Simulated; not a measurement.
# Ga2O3 (R-3c): O_i (4-fold void), q = −2, part 2 of 2

One charge state (−2) of a self-interstitial in Ga2O3 (R-3c), run in a cell of 80 host atoms with 1 O put in.

Plane-wave PAW DFT, PBEsol; relaxation and single points of a defect supercell at fixed charge in a uniform background.

So far: The structure; Relaxing the atoms, PBEsol.

## 2. Relaxing the atoms, PBEsol (continued)

Level of this step: plane-wave PAW DFT, PBEsol; relaxation of all atoms of a defect supercell at fixed charge in a uniform background; PAW set soft_1.

The steps of the relaxation:

| step | energy less that of the first step (eV) | largest force component (eV/Å) |
| --- | --- | --- |
| 1 | 0.0000 | 4.3631 |
| 2 | -3.2466 | 2.4989 |
| 3 | -3.9799 | 4.1723 |
| 4 | -4.5731 | 0.3140 |
| 5 | -4.5156 | 0.7523 |
| 6 | -4.6075 | 0.1122 |
| 7 | -4.6180 | 0.3106 |
| 8 | -4.6250 | 0.1344 |
| 9 | -4.6614 | 0.2008 |
| 10 | -4.7110 | 0.5339 |
| 11 | -4.7682 | 0.6345 |
| 12 | -5.0697 | 0.2863 |
| 13 | -5.1360 | 0.4914 |
| 14 | -5.1530 | 0.2480 |
| 15 | -5.1748 | 0.0390 |
| 16 | -5.1759 | 0.0177 |

Relaxation step 5 was tried and not accepted.

The atoms that moved most (Å, from the sites as typed, ahead of the random displacement, the mean shift of all atoms taken out):

```csv
atom,dx,dy,dz,length
O69,-0.578,0.052,-0.810,0.996
O81,-0.655,0.688,-0.096,0.955
O26,0.155,0.036,0.197,0.253
O75,-0.100,-0.119,0.194,0.248
O66,-0.025,-0.163,-0.176,0.241
O65,-0.014,0.131,-0.171,0.216
Ga1,0.035,-0.001,0.102,0.108
Ga24,0.067,-0.033,0.074,0.105
```

The largest force component ends at 0.0177 eV/Å, within the tolerance of 0.02 eV/Å. The energy fell by 5.18 eV, counted from the randomly displaced start.

Neighbours of O81 at the end:

```csv
atom,distance (Å)
Ga24,1.941
Ga41,1.958
O69,1.978
Ga62,2.080
O26,2.246
O75,2.415
Ga33,2.455
O27,2.568
```

## 3. Single point

Defect states can disperse in a cell of this size, so the energy is taken again at a 2×2×2 shifted mesh, on the relaxed structure. This run also reports how far each state near the gap is spread, and the spin density at the nuclei.

The sampling is now a 2×2×2 shifted mesh.

Contents of qm2_M2.point/input.yaml:

```yaml
crystal:
  checkpoint: "../qm2_M2.relax.run"
  host: checkpoint
total_charge: -2
basis:
  ecutwfc: 420
  xc_grid: 2
hamiltonian:
  xc: pbesol
  pseudopotentials: { kind: paw, paw: { folder: soft_1 }, xc_functional: pbe }
kpoints:
  mp_grid: { grid: [2, 2, 2], shift: [0.5, 0.5, 0.5] }
magnetization:
  spin_polarized: true
  initial_magnetization: 2
  spin_locking: { lock_magnetization: hard }
scf:
  occupations: { method: fermi_dirac, width: 0.01 }
  max_iter: 60
output:
  forces: true
  eigenvalues: true
  charged_corrections:
    epsilon: [4.48, 4.48, 4.34]
    static_epsilon: [13.08, 13.08, 18.82]
    defect_position: [0.043095, 0.488884, 0.447135]
  eigenstates: { localisation: true }
  populations: true
  efg: {}
  band_densities: [{ bands: [v1, v1] }, { bands: [c1, c1] }]
  write_density: true
  write_potential: true
  volumetric_format: npy
checkpoint:
  read: "../qm2_M2.relax.run"
  write: "../qm2_M2.point.run"
  compress: false
  write_wavefunctions: false
  write_every: 100000
```

The run is started by

```bash
$ dft run input.yaml --threads 4 --pin off --max-ram 15073MiB --backend cpu --events-out ev --progress --plain --runs-dir out
```

Numbers of over 12 decimals in the logs are rounded to 6 here.

Output:

```text
[...]
crystal.checkpoint: the structure is that of <dir>, a `relax` run, at its step 16: its result, under pbesol at a charge of -2 e; 81 atoms read, 0 with a starting moment; crystal.structure_sha256 for this input is
[...]
Crystal: 81 atoms, lattice volume = 776.784 Å³
Basis set: ecut = 420 eV, 15215 PW (Γ), exchange–correlation on 144×144×144 points (8 copies of the dense FFT grid, shifted against one another)
Bands: 438, of which v1, the nominal top of the filled ones, is band 356 counted from 1 (355 counted from 0)
Symmetry: 1 space group operations
[...]
k-points: 4 of 8 (time reversal used)
[...]
Stability of the state it starts from, as read at its close in the collinear treatment: not read negative (Ritz values of 1 − χ₀K, real part plus size of imaginary part, from 1.0 to 1.1, by its mixing steps under no symmetry); [...]
Starting moments: Σ|m| = 2 μB on 81 of 81 sites; this step starts from the density that it was given
[...]
iter 1 solved again at ethr=3.10e-7 eV; its pass at ethr=3.10e-3 eV (dr2=2.21e-3 eV) is discarded
[...]
SCF iter   7: F=-147264.921763 eV  HF=-147264.921763 eV  |F-HF|=6.69e-10  |Δ(HF+E_count)|=   1.26e-8  Δρ=6.19e-7 (↑6.19e-7 ↓4.98e-7)  dr2=7.81e-9  dr2_m=5.28e-10  M=2.000 μB ∫|m|=2.149 μB  ethr=1.40e-11  ⟨swp⟩=7.1  Hψ=18189  notcnv=0
SCF 1 converged in 7 iterations: F = -147264.921763 eV  dr2 = 7.81e-9
[...]
SCF converged after 7 iterations
[...]
Magnetization: 2.0000 μB (357.0000 up, 355.0000 down)
Absolute magnetization: 2.0559 μB (∫|ρ↑−ρ↓|, with the PAW one-centre terms)
[...]
Per-site moments (μB) at R_I (Å): [(0.00580233, 0.781553), (0.00559299, 0.798088), (0.00512016, 0.793139), [... 78 left out ...]
Free energy (F): -147264.921763 eV
[...]
Internal energy: -147264.921763 eV  (E = F + TS)
E sigma→0 (E₀):  -147264.921763 eV
Fermi energy:    12.475334 (↑ 13.586787, ↓ 10.670534) eV
[...]
--- Forces (eV/Å), atoms counted from 1 ---
  atom   1  Ga     0.00248694    -0.00251496    -0.00418318
  atom   2  Ga     0.00090912     0.00658422    -0.00408280
  [... 5 atoms left out ...]
  atom   8  O      0.00597412    -0.03320894     0.00393139
  [... 8 atoms left out ...]
  atom  17  O     -0.01084847    -0.02328163     0.00553054
  [... 6 atoms left out ...]
  atom  24  Ga    -0.00444567     0.00627458    -0.00851196
  [... 1 atom left out ...]
  atom  26  O      0.01799857     0.00309851    -0.02174486
  [... 6 atoms left out ...]
  atom  33  Ga     0.00429393    -0.00250292     0.01696950
  [... 7 atoms left out ...]
  atom  41  Ga    -0.00142494     0.00528443    -0.00836054
  [... 18 atoms left out ...]
  atom  60  O     -0.02216454     0.00054701     0.00563948
  [... 14 atoms left out ...]
  atom  75  O     -0.01442965     0.01831536    -0.00947293
  [... 5 atoms left out ...]
  atom  81  O     -0.00516532    -0.00313844    -0.00789718
  max |Σ_I F_I| component: 6.11e-6 eV/Å
--- PAW observables at the nuclei: V_zz in 10²¹ V/m², potentials from the cell's mean, atoms counted from 1 ---
  [... 2 lines on atoms farther from the defect left out ...]
  atom   2  Ga V_zz =    +1.506091   η = 0.6723   by run symmetry: allowed
            electrostatic potential = -4134.741616 V   contact ρ = 191123.353506 e/Å³   contact ρ_s (e/Å³): all electrons +1.824264, valence +1.800139
  [... 10 lines on atoms farther from the defect left out ...]
  atom   8  O  V_zz =    -4.981387   η = 0.7494   by run symmetry: allowed
[...]
atom  17  O  V_zz =    -4.938483   η = 0.6235   by run symmetry: allowed
[...]
atom  24  Ga V_zz =    -6.406515   η = 0.9048   by run symmetry: allowed
[...]
atom  26  O  V_zz =    -4.000010   η = 0.4626   by run symmetry: allowed
[...]
atom  33  Ga V_zz =    +5.335057   η = 0.5380   by run symmetry: allowed
[...]
atom  41  Ga V_zz =    +1.120032   η = 0.9208   by run symmetry: allowed
[...]
atom  60  O  V_zz =    -5.227646   η = 0.6398   by run symmetry: allowed
[...]
atom  75  O  V_zz =    -7.753940   η = 0.5441   by run symmetry: allowed
[...]
atom  81  O  V_zz =    +7.892468   η = 0.8779   by run symmetry: allowed
[...]
F Makov-Payne    = n/a  (the rows are of the electrons' constant alone; dft place-levels tells what screens the charge)
[...]
--- Band table (eV; the first three rows and the last of 8) ---
[...]
[... further k-points left out ...]
--- Löwdin populations: 81 sites ---
  site symbol       q [e]    m [muB]
     0     Ga     12.0037     0.0164
     1     Ga     12.0099     0.0169
  [... 5 atoms left out ...]
     7      O      6.6575     0.0095
  [... 8 atoms left out ...]
    16      O      6.6545     0.0108
  [... 6 atoms left out ...]
    23     Ga     12.0174     0.0092
  [... 1 atom left out ...]
    25      O      6.6350     0.0578
  [... 6 atoms left out ...]
    32     Ga     12.0068     0.0150
  [... 7 atoms left out ...]
    40     Ga     12.0092     0.0035
  [... 18 atoms left out ...]
    59      O      6.6528     0.0087
  [... 14 atoms left out ...]
    74      O      6.6575     0.0200
  [... 5 atoms left out ...]
    80      O      6.5247     0.4648
  spilling = 0.002550 (of n_electrons = 712.000000)
--- Band densities, each state counted as filled ---
  window                                       electrons  max residual (eV)  cut levels
  bands: [v1, v1]                    1.000000 + 1.000000             1.6e-4           0
  bands: [c1, c1]                    1.000000 + 1.000000             1.6e-4           0
```

Run time: 4.9 min. Hardware: 4 threads of Arm Neoverse V2, shared host; peak memory 6.4 GiB.

The column dr2 measures how far the density is from self-consistency, as an energy; F and HF (Harris–Foulkes) agree once it is small.

Under PBEsol at a 2×2×2 shifted mesh the largest force component on this structure is 0.03 eV/Å.

From eigenstates.tsv, first k-point; energies on the run's zero. The participation number counts the atoms that a state is spread over, of 81; bands count from 0.

| spin | band | energy (eV) | occupation | participation | largest share on | share |
| --- | --- | --- | --- | --- | --- | --- |
| down | 349 | 8.919 | 1.00 | 36.3 | O57 | 0.06 |
| down | 350 | 8.978 | 1.00 | 40.5 | O69 | 0.05 |
| down | 351 | 9.000 | 1.00 | 32.8 | O81 | 0.06 |
| down | 352 | 9.069 | 1.00 | 31.2 | O26 | 0.08 |
| down | 353 | 9.623 | 1.00 | 6.8 | O81 | 0.23 |
| down | 354 | 9.666 | 1.00 | 7.7 | O69 | 0.21 |
| down | 355 | 11.641 | 0.00 | 3.5 | O69 | 0.37 |
| down | 356 | 12.294 | 0.00 | 79.4 | O69 | 0.02 |
| down | 357 | 14.122 | 0.00 | 80.2 | Ga24 | 0.01 |
| down | 358 | 15.125 | 0.00 | 59.2 | Ga41 | 0.05 |
| down | 359 | 15.185 | 0.00 | 58.1 | Ga52 | 0.04 |
| up | 351 | 8.931 | 1.00 | 39.8 | O70 | 0.06 |
| up | 352 | 8.998 | 1.00 | 38.8 | O26 | 0.05 |
| up | 353 | 9.422 | 1.00 | 7.4 | O81 | 0.20 |
| up | 354 | 9.485 | 1.00 | 8.5 | O66 | 0.18 |
| up | 355 | 10.400 | 1.00 | 3.7 | O69 | 0.36 |
| up | 356 | 12.240 | 1.00 | 80.1 | Ga52 | 0.01 |
| up | 357 | 14.073 | 0.00 | 80.2 | Ga24 | 0.02 |
| up | 358 | 15.067 | 0.00 | 52.4 | Ga62 | 0.06 |
| up | 359 | 15.152 | 0.00 | 58.5 | Ga52 | 0.04 |
| up | 360 | 15.181 | 0.00 | 70.1 | Ga74 | 0.03 |
| up | 361 | 15.338 | 0.00 | 52.9 | Ga33 | 0.06 |

Under PBEsol at the first k-point of a 2×2×2 shifted mesh, the highest filled state is spin up, spread over 80 of 81 atoms, and the lowest empty one, 0.60 eV below it, is spin down, spread over 4 of 81 atoms.

Löwdin populations of the atoms near the centre, and their excess over far atoms of the same element, which can also hold differences between inequivalent host sites (the log counts sites from 0):

```csv
atom,distance from the centre (Å),electrons,excess
O81,0.95,6.525,-0.132
Ga41,1.77,12.009,0.001
O8,1.89,6.657,0.001
O26,2.05,6.635,-0.022
Ga33,2.13,12.007,-0.002
O17,2.40,6.654,-0.002
O60,2.44,6.653,-0.004
Ga2,2.49,12.010,0.002
```

The largest moments in the atoms' spheres: O69 0.41, O81 0.41, O26 0.05, O65 0.05, O66 0.02, O75 0.02 μB.

Contact couplings A = (2/3) μ0 ge μB gN μN ρs / (2S h), for each element's most abundant magnetic isotope:

| atom | isotope | distance from the centre (Å) | contact spin density (e/Å³) | A (MHz) |
| --- | --- | --- | --- | --- |
| Ga71 | 69Ga | 5.13 | 1.83 | 146.0 |
| Ga2 | 69Ga | 2.49 | 1.82 | 145.4 |
| Ga32 | 69Ga | 5.34 | 1.81 | 144.1 |
| Ga52 | 69Ga | 3.30 | 1.81 | 144.0 |
| Ga11 | 69Ga | 4.81 | 1.80 | 143.6 |
| Ga21 | 69Ga | 5.08 | 1.80 | 143.3 |
| Ga4 | 69Ga | 4.69 | 1.71 | 136.2 |
| Ga3 | 69Ga | 5.24 | 1.71 | 135.9 |
| Ga63 | 69Ga | 5.02 | 1.68 | 134.0 |
| Ga34 | 69Ga | 4.98 | 1.68 | 133.7 |

Spin density in the bc plane at fractional x = 0.043, through the centre, with atoms of Ga and O within 0.45 Å of it.

Ten even steps from '_' (0.00 e/Å³) to '@' (0.67 e/Å³), each cell a mean:
```
____________________________________________________________
____________________________________________________________
____________________________________________________________
____________________________________________________________
____________________________________________________________
____________________________________________________________
____________________________________________________________
____________________________________________________________
____________________________________________________________
____________________________________________________________
____________________________________________________________
____________________________________________________________
____________________________________________________________
________________________________::::..______________________
________________________________==@@==______________________
________________________________..++==______________________
__________________________________::::______________________
____________________________________________________________
____________________________________________________________
____________________________________________________________
____________________________________________________________
____________________________________________________________
____________________________________________________________
____________________________________________________________
```
Columns run along b (10.7 Å), rows up along c (10.7 Å). Atoms in or near the plane, at fractional coordinates: Ga at (0.07, 0.07), O at (0.37, 0.22), Ga at (0.07, 0.57), O at (0.37, 0.72), Ga at (0.57, 0.07), O at (0.87, 0.22), Ga at (0.57, 0.57), O at (0.87, 0.72), O at (0.59, 0.36).

Valence density in the bc plane at fractional x = 0.043, through the centre, with atoms of Ga and O within 0.45 Å of it. It is the smooth field of the valence electrons, not physical close to the nuclei.

Ten steps, logarithmic in the rise over the least value, from '0' (0 e/Å³) to '9' (18 e/Å³), each cell a mean:
```
000111112432100001121113442100
000000001232210000000001232100
000000000122210000000000112210
121100001111111121100001111111
234321112332111234321012332111
134542113566421235542113566421
123443212577631124543212477641
222332111256653222332111257653
466321110123433455321110123443
379841111100112489831111100112
158852223210000269952123210000
013442223431000024542223431000
000111112332101111111112432100
000000001222212343210001232210
000000000112212466520000112210
121100001111111367752001111111
234321112343111135653112343111
135542113566421012332113566421
123443212577641111111112477642
222332111256643221110001256653
466421110113333455311000013433
389841111100112489841111100112
158852223210000269962233310000
013442123431000014542234431000
```
Columns run along b (10.7 Å), rows up along c (10.7 Å). Atoms in or near the plane, at fractional coordinates: Ga at (0.07, 0.07), O at (0.37, 0.22), Ga at (0.07, 0.57), O at (0.37, 0.72), Ga at (0.57, 0.07), O at (0.87, 0.22), Ga at (0.57, 0.57), O at (0.87, 0.72), O at (0.59, 0.36).

Electrostatic potential energy in the bc plane at fractional x = 0.043, through the centre, with atoms of Ga and O within 0.45 Å of it. With pseudopotentials it is smooth inside the atoms' cores, unlike the true potential.

Ten even steps from '0' (-24 eV) to '9' (25 eV), each cell a mean:
```
777656676556777776555676556777
787777777655677777777777655677
788777777755567778777777765567
777777777766556777777777776567
765677777666667765677777666667
763256666202577752256666202577
665446666300157665336666300157
555667766630035555667666630035
687567777776555587567777776555
599966777777776699956777777776
569985677778877579985677778877
765664666577787756764665567777
777656676566777776555676556777
777777777655677645777777655677
777777777765567400367777765567
777777777776556610037777776566
765677777656666763136777656667
763256666101577777666666201577
665346666300157677777666300156
555667766630036555677777730035
688567777776565587567777776565
699966777777776699966777778776
569985676777877579985666778877
765664665567777756764664467787
```
Columns run along b (10.7 Å; values clipped at the 3rd and 97th percentile), rows up along c (10.7 Å). Atoms in or near the plane, at fractional coordinates: Ga at (0.07, 0.07), O at (0.37, 0.22), Ga at (0.07, 0.57), O at (0.37, 0.72), Ga at (0.57, 0.07), O at (0.87, 0.22), Ga at (0.57, 0.57), O at (0.87, 0.72), O at (0.59, 0.36).

From the caveats of place-levels on the PBEsol run of this state at a 2×2×2 shifted mesh, each cut to its opening words:

- charge −2 (2 μB): it parts from the run at its places by a charge that spreads by about 1.9 Å along one vector (1.4 Å or more is wide), by the spins about the atoms, where the [...]
- charge −2 (2 μB): its alignment with the host at atomic sites is doubtful: the mean over the far sites moves by -0.0579 eV from their farther parts to their nearer, more than [...]
- charge −2 (2 μB): its displacements don't fall off away from the defect: farther atoms stand 0.03 Å off the host's places
- charge −2 (2 μB): its moments are held at its close (magnetization.spin_locking), by a field of 0.834 eV a Bohr magneton, and its energy and levels are of the state that this [...]

## 4. Results

```json
{
 "charge": "−2",
 "total moment": "2.00 μB, locked in the input",
 "energy over the lowest state of this charge, uncorrected": "2.38 eV",
 "energy gained in the first finished relaxation of this state as set up": "5.18 eV, from the start as set up",
 "largest displacement from the places given at the start": "1.00 Å",
 "neighbours of O81": "Ga 1.94, Ga 1.96, O 1.98, Ga 2.08, O 2.25, O 2.41, Ga 2.45 Å",
 "correction by place-levels, image charge and alignment (PBEsol)": "0.18 eV",
 "highest filled state at the first k-point": "spin up, spread over 80 of 81 atoms",
 "lowest empty state at the first k-point": "0.60 eV below it, spin down, spread over 4 of 81 atoms",
 "largest moment in an atom's sphere": "0.41 μB on O69; 1 other comes within a tenth of that",
 "largest contact hyperfine coupling": "146 MHz (69Ga, Ga71)"
}
```

What this shows: At charge −2 the cell relaxes by 5.18 eV from its start (a figure that depends in part on that start) in its first finished relaxation; after the last one (PBEsol) atoms stand up to 1.00 Å from the places given at the start; at the first k-point the highest filled state is spread over 80 of 81 atoms and the lowest empty one lies 0.60 eV below it. place-levels (PBEsol) holds charge −2 at 0 μB (lowest) and 2 μB (2.39 eV over the lowest), and puts (−1/−2) at 1.89 eV (no change of the lowest state) above the valence top, with a gap of 2.70 eV. Another run of this charge, with another spin or start, lies 2.38 eV lower under PBEsol at a 2×2×2 shifted mesh, so this is not the ground state. The energy fell by 5.176 eV from the randomly displaced start; against the sites as typed, O69 ends farthest off, by 1.00 Å, once the mean shift is taken out. O81 ends 0.95 Å from where it was put, so the defect's name tells the start alone. What this leaves open: PBEsol makes the gap too small and tends to spread out bound carriers.

[Logs are printed without paths, hosts, clocks, repeated set-up lines and the standing remarks that a program may print on its own settings, such as how far it seeks lower states.]

[Hosts, paths, dates, database ids (printed as entryN), source tags and the programs' standing remarks are cut or masked in the printed files.]

[A defect's name tells the site on which it was built; relaxed atoms can leave that site.]

[For some hosts the program warned that the k-mesh of the response run may be too coarse for force constants and the static dielectric constant; such warnings are not shown here.]
